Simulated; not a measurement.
# Calculated records

```xyz
2
Lattice="3.868 0.000 0.000 1.934 3.350 0.000 0.000 0.000 15.450" Properties=species:S:1:pos:R:3 subject="Polarisability and absorbance of two-dimensional Si (model structure)" method="DFT, PBE, plane-wave PAW, default files, scalar-relativistic, independent-particle optical response without local fields (and 2 further levels or steps)" program="unnamed code" settings_of_one_run="response mesh 18×18×1, line width 0.15 eV, carrier damping 0.05 eV, cutoff 420 eV, Fermi-Dirac occupations, smearing width 0.05 eV, geometry relaxed" cost="3 runs, 22 s in all on 4 threads of Intel Xeon Platinum 8488C (Sapphire Rapids), shared host (the runs of this entry)" notes="Values taken over the cell’s volume include its vacuum. The program’s warnings: optics band completion and optics on partly filled bands. The bands touch at points that the ground state’s mesh misses, so this is a semimetal, and its carriers come from the smearing. The Fermi-Dirac width of 0.05 eV acts as an electron temperature of 580 K in the carriers’ term. The carriers’ damping of 0.05 eV is typed, not computed; it shapes the response at the lowest energies." gap_on_the_path="0 eV" strongest_absorbance_peak="3.85 eV" peak_absorbance="25.9 %"
Si    0.000    0.000    7.499
Si    1.934    1.117    7.951
```

[Logs are printed without paths, hosts, clocks, repeated set-up lines and the standing remarks that a program may print on its own settings, such as how far it seeks lower states.]

[Hosts, paths, dates, database ids (printed as entryN), source tags and the programs' standing remarks are cut or masked in the printed files.]
